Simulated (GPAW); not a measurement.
# Angle-resolved view of monolayer GeS, strain +2 %, part 2 of 2

Wanted: the bands by layer, the work function or ionisation potential, and valence spectra of monolayer GeS, strain +2 %.

GPAW 26.7.0; DFT, PBEsol, PAW datasets of GPAW, plane waves, scalar-relativistic.

So far, gap on the k-mesh (eV): step 2 (relaxation) 1.80.

### Step 3. Layer-resolved bands, DOS and potential

The main run: bands along the zone's path, the DOS and the planar potential.

run.py

```python
import json
import numpy as np
from ase import Atoms
from ase.parallel import paropen
from gpaw import GPAW, PW, FermiDirac, Mixer, MixerDif, setup_paths

setup_paths.insert(0, '.')
atoms = Atoms(['Ge', 'S', 'S', 'Ge'],
              cell=[[3.71892, 0.0, 0.0], [0.0, 4.38498, 0.0], [0.0, 0.0, 17.68104]],
              scaled_positions=[[0.75, 0.625634, 0.570169], [0.25, 1.000038, 0.561008], [0.75, 0.500037, 0.438988], [0.25, 0.125635, 0.429826]],
              pbc=(True, True, True))
params = dict(mode=PW(420),
              xc='PBEsol',
              kpts={'size': (8, 6, 1), 'gamma': True},
              occupations=FermiDirac(0.02),
              nbands=-8,
              maxiter=200,
              txt='gs.txt',
              mixer=Mixer(0.05, 8, 80))
atoms.calc = calc = GPAW(**params)
atoms.get_potential_energy()
ef = calc.get_fermi_level()
nk, ns = len(calc.get_ibz_k_points()), calc.get_number_of_spins()
out = dict(free=atoms.get_potential_energy(force_consistent=True), ef=ef, nel=calc.get_number_of_electrons(), cell=atoms.cell[:], frac=atoms.get_scaled_positions(wrap=False),
           eig=[[calc.get_eigenvalues(k, s) for k in range(nk)] for s in range(ns)], forces=atoms.get_forces(apply_constraint=False))
out['v'] = calc.get_electrostatic_potential().mean(axis=(0, 1))
out['site_potential'] = calc.get_atomic_electrostatic_potentials()
dos = calc.dos(shift_fermi_level=False)
e = ef + np.arange(-30, 12, 0.05)
out['e'], out['dos'] = e - ef, dos.raw_dos(e, width=0.12)
kpts = [[0.5, 0.0, 0.0], [0.458333, 0.0, 0.0], [0.416667, 0.0, 0.0], [0.375, 0.0, 0.0], ..., [0.5, 0.041667, 0.0]]  # list cut here
bands = calc.fixed_density(kpts=kpts, symmetry='off', txt='bands.txt', convergence={'bands': -2})
out['band_e'] = [[bands.get_eigenvalues(k, s) for k in range(len(kpts))] for s in range(ns)]
bands.write('bands.gpw', mode='all')
with paropen('out.json', 'w') as f:
    json.dump(out, f, default=lambda a: a.tolist())
```

Started as:

```
> gpaw-setup -f PBEsol Ge > setup.log
> gpaw-setup -f PBEsol S > setup.log
> OMP_NUM_THREADS=1 mpirun -n 2 gpaw python run.py > run.log
```

Numbers of over 12 decimals in the logs are rounded to 6 here.

The log of the run:

```text
__  _  _
 | _ |_)|_||  |
 |__||  | ||/\| - 26.7.0

units:  Angstrom and eV
cores:  2
OpenMP: True

Versions:

Paths:
        _gpaw.cpython-312-x86_64-linux-gnu.so

Git-hashes:

OMP_NUM_THREADS: 1

Environment variables:
  GPAW_CPUPY:          False
  GPAW_DEBUG:          False
  GPAW_MPI_BACKEND:    cgpaw
  GPAW_MPI_OPTIONS:    None
  GPAW_NO_C_EXTENSION: False
  GPAW_NO_GPU_MPI:     False
  GPAW_TRACE:          False
  GPAW_USE_GPUS:       False

Input parameters:
  mode=PW(ecut=420.0),
  kpts=MonkhorstPack(size=(8, 6, 1), gamma=True),
  maxiter=200,
  mixer=Pulay(name='pulay', nmaxold=8, beta=0.05, weight=80, sigma=0.015, g_ss=None),
  nbands=-8,
  occupations=Occupations(name='fermi-dirac', width=0.02, fixmagmom=False),
  xc=XC(name='PBEsol')

Diagonalizing LCAO Hamiltonian
Converting LCAO to pw mode
    .--------.
   /|        |
  / |        |
 *  |        |
 |  |        |
 |  |        |
 |  |        |
 |  |        |
 |  |        |
 |  |        |
 |  |        |
 |  |     Ge |
 |  |        |
 | S|        |
 |  |    S   |
 |  Ge       |
 |  |        |
 |  |        |
 |  |        |
 |  |        |
 |  |        |
 |  |        |
 |  .--------.
 | /        /
 |/        /
 *--------*

Atoms  # Å, Bohr magnetons
|   | symbol |        x |        y |         z |    initial magnetic moments |
|---|--------|----------|----------|-----------|-----------------------------|
| 0 |     Ge | 2.789190 | 2.743393 | 10.081181 | ( 0.0000,  0.0000,  0.0000) |
| 1 |      S | 0.929730 | 4.385147 |  9.919205 | ( 0.0000,  0.0000,  0.0000) |
| 2 |      S | 2.789190 | 2.192652 |  7.761764 | ( 0.0000,  0.0000,  0.0000) |
| 3 |     Ge | 0.929730 | 0.550907 |  7.599771 | ( 0.0000,  0.0000,  0.0000) |

Unit cell  # Å
| periodic |        x |        y |         z |   lengths |    angles |
|----------|----------|----------|-----------|-----------|-----------|
|      yes | 3.718920 | 0.000000 |  0.000000 |  3.718920 | 90.000000 |
|      yes | 0.000000 | 4.384980 |  0.000000 |  4.384980 | 90.000000 |
|      yes | 0.000000 | 0.000000 | 17.681040 | 17.681040 | 90.000000 |

Number of symmetries: 1
Symmetry operations  # r_c * U_cc + t_c -> r_c
|   | kind |            matrix            |
|---|------|------------------------------|
| 0 |  E   |  1, 0, 0,  0, 1, 0,  0, 0, 1 |

BZ-sampling:
  Number of BZ points: 48
  Number of IBZ points: 26

  Monkhorst-Pack size: [8, 6, 1]
  Monkhorst-Pack shift: [0.0625, 0.083333, 0.0]

K-points  # in reciprocal-cell coordinates
|     |                                coordinates |     weight |
|-----|--------------------------------------------|------------|
|   0 | (  0.00000000,   0.00000000,   0.00000000) | 0.02083333 |
|   1 | (  0.00000000,   0.16666667,   0.00000000) | 0.04166667 |
|   2 | (  0.00000000,   0.33333333,   0.00000000) | 0.04166667 |
|   3 | (  0.00000000,   0.50000000,   0.00000000) | 0.02083333 |
|   4 | (  0.12500000,  -0.33333333,   0.00000000) | 0.04166667 |
|   5 | (  0.12500000,  -0.16666667,   0.00000000) | 0.04166667 |
|   6 | (  0.12500000,   0.00000000,   0.00000000) | 0.04166667 |
|   7 | (  0.12500000,   0.16666667,   0.00000000) | 0.04166667 |
|   8 | (  0.12500000,   0.33333333,   0.00000000) | 0.04166667 |
|   9 | (  0.12500000,   0.50000000,   0.00000000) | 0.04166667 |
| ... |                                            |            |
|  25 | (  0.50000000,   0.50000000,   0.00000000) | 0.02083333 |

Plane wave coefficients: 5672
Cutoff: 420.0 eV

Spin-components: 1 (collinear spins)
Bands:           18
Projectors:      20
Spin-degeneracy: 2
Datatype:        complex128

  Storage: CPU
  Wave functions: 42_329_664 bytes (21_164_832 per core)
  Projectors: 54_087_904 bytes (27_043_952 per core)

Parallelization:
  kpt:    2
  domain: 1
  band:   1

Density:
  Valence electrons: 20.0
  Components: 1
  Grid points: [18 21 84]
  Charge: 0.0  # |e|

Potential:
  Grid points: [18 21 84]

species:
  Ge:
    name:    Germanium
    Z:       32.0
    valence: 4
    core:    28
    charge:  0.0  # [|e|]
    compensation charges:
      type: gauss
      rc: 0.32  # [Å]
      lmax: 2
    cutoffs:
      filter: 1.77  # [Å]
      core: 3.42  # [Å]
    projectors
    | kind |    occ | energy [eV] | rcut [Å] |
    |------|--------|-------------|----------|
    |   4s |  2.000 |     -11.738 |    1.005 |
    |   4p |  2.000 |      -3.898 |    1.005 |
    |    s |        |      15.473 |    1.005 |
    |    p |        |      23.314 |    1.005 |
    |    d |        |       0.000 |    1.005 |

    Using partial waves for Ge as LCAO basis

  S:
    name:    Sulfur
    Z:       16.0
    valence: 6
    core:    10
    charge:  0.0  # [|e|]
    compensation charges:
      type: gauss
      rc: 0.24  # [Å]
      lmax: 2
    cutoffs:
      filter: 1.77  # [Å]
      core: 1.66  # [Å]
    projectors
    | kind |    occ | energy [eV] | rcut [Å] |
    |------|--------|-------------|----------|
    |   3s |  2.000 |     -17.192 |    0.974 |
    |   3p |  4.000 |      -6.978 |    0.979 |
    |    s |        |      10.020 |    0.974 |
    |    p |        |      20.234 |    0.979 |
    |    d |        |       0.000 |    0.900 |

    Using partial waves for S as LCAO basis

Reference energy: -135791.918536  # eV

eigensolver:
  PPCG
  Converge bands: occupied
  niter=2

density mixing:
  Pulay-Mixer
  Linear mixing parameters: 0.05
  Old densities: 8
  Fourier metric: weight=80, sigma=0.015

occupation numbers:
  Fermi-Dirac:
    width: 0.0200  # eV

poisson solver:
  ecut: 3360.0  # eV

xc functional:
  name: PBEsol with 2 nearest neighbor stencil

Initialization done in: 2.585 s

convergence criteria:
- Maximum [total energy] change in last 3 cyles: 0.0005 eV / valence electron
- Maximum integral of absolute [dens]ity change: 0.0001 electrons / valence electron
- Maximum integral of absolute [eigenst]ate change: 4e-08 eV^2 / valence electron
maximum number of iterations: 200

SCF iterations
|iter     |     time |      energy | eigst |  dens |
|---------|----------|-------------|-------|-------|
|iter:   1|          |  -19.773371 | -0.25 |       |
|iter:   2|          |  -19.703177 | -1.73 | -0.98 |
|iter:   3|          |  -19.415475 | -2.04 | -1.03 |
|iter:   4|          |  -19.408053 | -3.11 | -1.31 |
|iter:   5|          |  -19.387253 | -2.89 | -1.38 |
|iter:   6|          |  -19.388030 | -3.50 | -2.04 |
|iter:   7|          |  -19.384839c| -3.64 | -2.11 |
|iter:   8|          |  -19.384820c| -5.14 | -2.55 |
|iter:   9|          |  -19.384816c| -4.62 | -2.57 |
|iter:  10|          |  -19.384604c| -4.99 | -2.67 |
|iter:  11|          |  -19.384605c| -6.46 | -3.40 |
|iter:  12|          |  -19.384609c| -6.59 | -3.46 |
|iter:  13|          |  -19.384609c| -7.94c| -4.20c|

Converged in 13 steps
SCF loop duration: 23.865 s (1.836 s/step)
Energy contributions relative to reference atoms: (reference = -135791.918536)

Energy contributions:
  Kinetic:          21.692579
  Coulomb:         -23.250994
  Zero:              0.084423
  External:          0.000000
  Xc:              -17.910617
  Entropy:          -0.000000
  Spinorbit:         0.000000
  ----------------------------
  Free energy:     -19.384609
  Extrapolated:    -19.384609

dipole moment: (0.000232, -19.009894, 0.001074)  # |e|*Ang

Fermi level: -1.490
Eigenvalues  # (at kpt = [0.000, 0.000, 0.000])
| band index |      eig [eV] | occ [0-2] |
|------------|---------------|-----------|
|          0 |       -16.130 |     2.000 |
|        ... |               |           |
|          2 |        -9.671 |     2.000 |
|          3 |        -7.038 |     2.000 |
|          4 |        -6.187 |     2.000 |
|          5 |        -5.602 |     2.000 |
|          6 |        -5.164 |     2.000 |
|          7 |        -3.699 |     2.000 |
|          8 |        -3.594 |     2.000 |
|          9 |        -2.178 |     2.000 |
|         10 |        -0.129 |     0.000 |
|         11 |         0.593 |     0.000 |
|         12 |         1.311 |     0.000 |
|         13 |         2.202 |     0.000 |
|         14 |         2.447 |     0.000 |
|         15 |         3.186 |     0.000 |
|         16 |         3.344 |     0.000 |
|         17 |         4.048 |     0.000 |

Gap: 1.719 eV
Transition (v -> c):
  (s=0, k=2, n=9, [0.00, 0.33, 0.00]) -> (s=0, k=18, n=10, [0.38, 0.00, 0.00])
Direct/indirect transitions are different
Direct gap: 1.974 eV
Transition at: (s=0, k=2, n=9, [0.00, 0.33, 0.00])

Forces  # eV/Ang
|        x |        y |        z |
|----------|----------|----------|
|  0.00000 |  0.01681 |  0.00265 |  # Ge   0
| -0.00000 | -0.01594 |  0.00029 |  # S    1
|  0.00001 | -0.01590 |  0.00022 |  # S    2
| -0.00000 |  0.01671 | -0.00190 |  # Ge   3

Force computation time: 0.221  # s
```

Wall time 63 s (2 MPI ranks of Intel Xeon at 2.80GHz (Skylake/Cascade Lake), shared host).

This step gave:

```yaml
free_energy: -19.38 eV
fermi_energy: -1.490 eV
gap_on_the_k_mesh: 1.719 eV
ionisation_potential_upper_face: 5.132 eV
upper_vacuum_level_less_the_lowest_empty_level_kohn_sham_affinity: 3.47 eV
ionisation_potential_lower_face: 5.132 eV
gap_on_the_path: 1.662 eV
```

A(k,E), total over k along the path and E. Zero: valence-band maximum.

Ten even steps from '0' (0.0 eV⁻¹) to '9' (4.9 eV⁻¹), each cell a mean:
```
422154211132138976345555223855
143523433213563311531111530141
546322233454431015100000032026
331242222334114551000000004312
433200121000231100000000000355
000000000000000000000000000000
000000000000000000000000000000
000000110000110000000000000000
000233222323224564000000000000
556421000143332102521111123555
110012334311100000145555543111
112223332223333100000000000001
553110000002568965510000001466
112321122355333352253000145211
565335544323200014003535521465
001443323320000002400142135300
000001111000000000255566530000
000000232000000000001100000000
000002101200000000000000000000
000020000020000000000000000000
000200000002100000000000000000
002000000000210000000000000000
```
Columns: k along the path (Å⁻¹) from 0 to 3.12 (not evenly spaced); rows upwards: E (eV) from -7.02 to 4.04.

A(k,E), top over k along the path and E. Zero: valence-band maximum.

Ten even steps from '_' (0.00 eV⁻¹) to '@' (1.30 eV⁻¹), each cell a mean:
```
==::::..==--....__..::....--%%@@##**--==******++::::--%%**++
..==--==..::--::::::..::==++--::....==--......::==::__..==..
++--++--......::::--======::..__..==..____________--::__::++
::--..::==--::::::--====....==++==__________________----..::
==--::..____..::::..____::::..________________________::==++
____________________________________________________________
____________________________________________________________
____________......______....________________________________
______::----------------::..--==++--________________________
++****==::..______..====----::____::++--..........::==****++
....____..::--------......__________..==**######**++--......
......::::::::::::....::::::::..__________________________..
====::..______________..--==**%%****++..____________..==++==
......::..__......::----::------==..::++--________==++::....
======::::----::::::::----______..::____--==::==++::__::====
____..--==--::::----::____________..::____..--::..::--::____
__________....::..__________________..==--========::________
____________::::::______________________..__________________
__________::..__..::________________________________________
________::__________::______________________________________
______::______________::..__________________________________
____::__________________::..________________________________
```
Columns: k along the path (Å⁻¹) from 0 to 3.12 (not evenly spaced); rows upwards: E (eV) from -7.02 to 4.04.

A(k,E), middle over k along the path and E. Zero: valence-band maximum.

Ten even steps from '0' (0.00 eV⁻¹) to '9' (1.26 eV⁻¹), each cell a mean:
```
311144210132125744245555222543
032423422212442211531111530120
435222233453210014100000043014
221242111223112341000000004311
322200111000221000000000000343
000000000000000000000000000000
000000000000000000000000000000
000000010000010000000000000000
000122222222124552000000000000
444310000023232102311011112344
110001122210100000024444432111
111111111112232100000000000001
653100000003678976510000001466
212431122365343362253000045212
777335555423300014003424521577
001554323320000002400132147300
000001111000000000255666630000
000000121000000000001100000000
000001001100000000000000000000
000010000010000000000000000000
000100000001000000000000000000
001000000000110000000000000000
```
Columns: k along the path (Å⁻¹) from 0 to 3.12 (not evenly spaced); rows upwards: E (eV) from -7.02 to 4.04.

Peaks of A(k,E) at the labelled points: for each region the eleven nearest the zero at most, each over 6 % of that point's highest, and the highest may be left out; weight and spread sum the levels within three half widths or 0.3 eV, so near peaks share levels. Peaks of the spectral function, the first 40 of 75 rows:

```tsv
point	weight on	E (eV)	A (1/eV)	weight near the peak	rms spread of levels (eV)
X	total	-3.14	6.449	2	0
X	total	-2.16	6.477	2	0
X	total	-0.86	6.37	2	0
X	total	1.98	6.476	2	0
X	total	2.82	6.446	2	0
X	total	4.04	6.421	2	0
X	top	-3.14	1.227	0.38	0
X	top	-2.16	1.336	0.412	0
X	top	-0.86	1.729	0.544	0
X	top	1.98	1.549	0.478	0
X	top	2.82	1.467	0.454	0
X	top	4.04	1.869	0.583	0
X	middle	-3.14	2.117	0.658	0
X	middle	-2.16	1.789	0.552	0
X	middle	-0.86	1.375	0.431	0
X	middle	1.98	1.122	0.346	0
X	middle	2.82	1.188	0.369	0
X	middle	4.04	1.178	0.367	0
Γ	total	-4.86	3.242	1	0
Γ	total	-4.02	3.358	1	0
Γ	total	-3.44	3.442	1	0
Γ	total	-3	3.408	1	0
Γ	total	-1.48	5.028	2	0.053
Γ	total	0	3.224	1	0
Γ	total	2.04	3.287	1	0
Γ	total	2.76	3.336	1	0
Γ	total	3.48	3.34	1	0
Γ	top	-4.86	0.829	0.256	0
Γ	top	-4.02	0.982	0.298	0
Γ	top	-3.44	0.592	0.168	0
Γ	top	-3	0.521	0.149	0
Γ	top	-1.46	1.129	0.444	0.053
Γ	top	0	1.083	0.338	0
Γ	top	2.04	1.028	0.316	0
Γ	top	2.76	0.582	0.17	0
Γ	top	3.48	0.726	0.218	0
Γ	middle	-4.86	0.609	0.186	0
Γ	middle	-4.02	0.823	0.244	0
Γ	middle	-3.44	1.042	0.307	0
Γ	middle	-3	0.938	0.276	0
```

From the valence-band maximum. The planar mean, electrostatic potential by z:

```tsv
z (Å)	planar mean, electrostatic potential (eV)
0.0	5.13
0.5	5.13
1.0	5.13
1.5	5.13
2.0	5.13
2.5	5.13
3.0	5.13
3.5	5.13
4.0	5.13
4.5	5.13
5.0	5.11
5.5	5.05
6.0	4.76
6.5	3.48
7.0	-1.78
7.5	-15.6
8.0	-12.4
8.5	-0.222
9.0	1.35
9.5	-6.62
10.0	-18.8
10.5	-5.94
11.0	2.33
11.5	4.49
12.0	4.99
12.5	5.10
13.0	5.12
13.5	5.13
14.0	5.13
14.5	5.13
15.0	5.13
15.5	5.13
16.0	5.13
16.5	5.13
17.0	5.13
17.5	5.13
```

The DOS has structure finer than the step of the table below, so its rows give means over 1 eV, whole bins alone (the curve runs from -15.2 to 5.18 eV). Peaks (eV: height): -7.7: 4.69, -3.6: 5.09, -2.4: 5.57, 2.8: 4.99, 3.4: 4.91, 4.1: 4.90, 4.9: 5.48.

The DOS by E, zero at the valence-band maximum; means over each step:

```tsv
E (eV)	DOS (states/eV/cell)
-14	0.491
-13	1.57
-12	1.94
-11	0
-10	0
-9	1.0e-5
-8	2.06
-7	1.31
-6	0.493
-5	0.360
-4	2.36
-3	2.73
-2	2.67
-1	2.69
0	1.33
1	0.00152
2	1.32
3	3.49
4	3.52
```

Electrostatic potential energy averaged over the atom's compensation charge by atom:

```tsv
atom	electrostatic potential energy averaged over the atom's compensation charge (eV)
Ge1	-116
S2	-189
S3	-189
Ge4	-116
```

States with weight above 0.08 nearest the zero at X of the zone, within the window kept, -7.3 to 4.1 eV (levels that the program groups as degenerate share a row):

```tsv
E (eV)	weight, total	weight, top	weight, middle
-3.14	2.00	0.38	0.66
-2.16	2.00	0.41	0.55
-0.87	2.00	0.54	0.43
1.98	2.00	0.48	0.35
2.81	2.00	0.45	0.37
4.04	2.00	0.58	0.37
```

States with weight above 0.08 nearest the zero at Γ of the zone, within the window kept, -7.3 to 4.1 eV (levels that the program groups as degenerate share a row):

```tsv
E (eV)	weight, total	weight, top	weight, middle
-4.87	1.00	0.26	0.19
-4.02	1.00	0.30	0.24
-3.43	1.00	0.17	0.31
-2.99	1.00	0.15	0.28
-1.53	1.00	0.20	0.14
-1.42	1.00	0.25	0.13
-0.01	1.00	0.34	0.23
2.04	1.00	0.32	0.18
2.77	1.00	0.17	0.29
3.48	1.00	0.22	0.21
```

States with weight above 0.08 nearest the zero at Y of the zone, within the window kept, -7.3 to 4.1 eV (levels that the program groups as degenerate share a row):

```tsv
E (eV)	weight, total	weight, top	weight, middle
-2.44	2.00	0.58	0.62
-2.04	2.00	0.33	0.46
-0.36	2.00	0.41	0.53
2.25	2.00	0.50	0.28
3.63	2.00	0.44	0.37
3.92	2.00	0.59	0.36
```

States with weight above 0.08 nearest the zero at S of the zone, within the window kept, -7.3 to 4.1 eV (levels that the program groups as degenerate share a row):

```tsv
E (eV)	weight, total	weight, top	weight, middle
-4.30	2.00	0.38	0.54
-3.54	2.00	0.46	0.41
-1.12	2.00	0.65	0.40
3.73	2.00	0.57	0.52
```

The largest force component on a free atom is 0.017 eV/Å, so the atoms are at rest for these settings too.

### Step 4. Summary of results

```
ionisation potential          : 5.13 eV
electron affinity (Kohn–Sham) : 3.47 eV
```

The valence top of monolayer GeS, strain +2 % lies 5.13 eV below the vacuum and the lowest empty level 3.47 eV. The gap on the path is indirect, from a point between Γ and Y to a point between X and Γ. The strain counts from the parent's lattice, not from this functional's own. Where the k-mesh misses a band edge that the path finds, ionisation potential and affinity are moved to the path's edges (step: bands). The affinity uses the Kohn–Sham gap, which is too small, so the true affinity is lower and the true ionisation potential usually higher.

[Logs are printed without paths, hosts, clocks, repeated set-up lines and the standing remarks that a program may print on its own settings, such as how far it seeks lower states.]

[Hosts, paths, dates, database ids (printed as entryN), source tags and the programs' standing remarks are cut or masked in the printed files.]

[Maps of the electrostatic potential energy from the unnamed code leave out the sawtooth potential of an applied field or a dipole correction, so their vacuum need not be flat; work functions include it.]
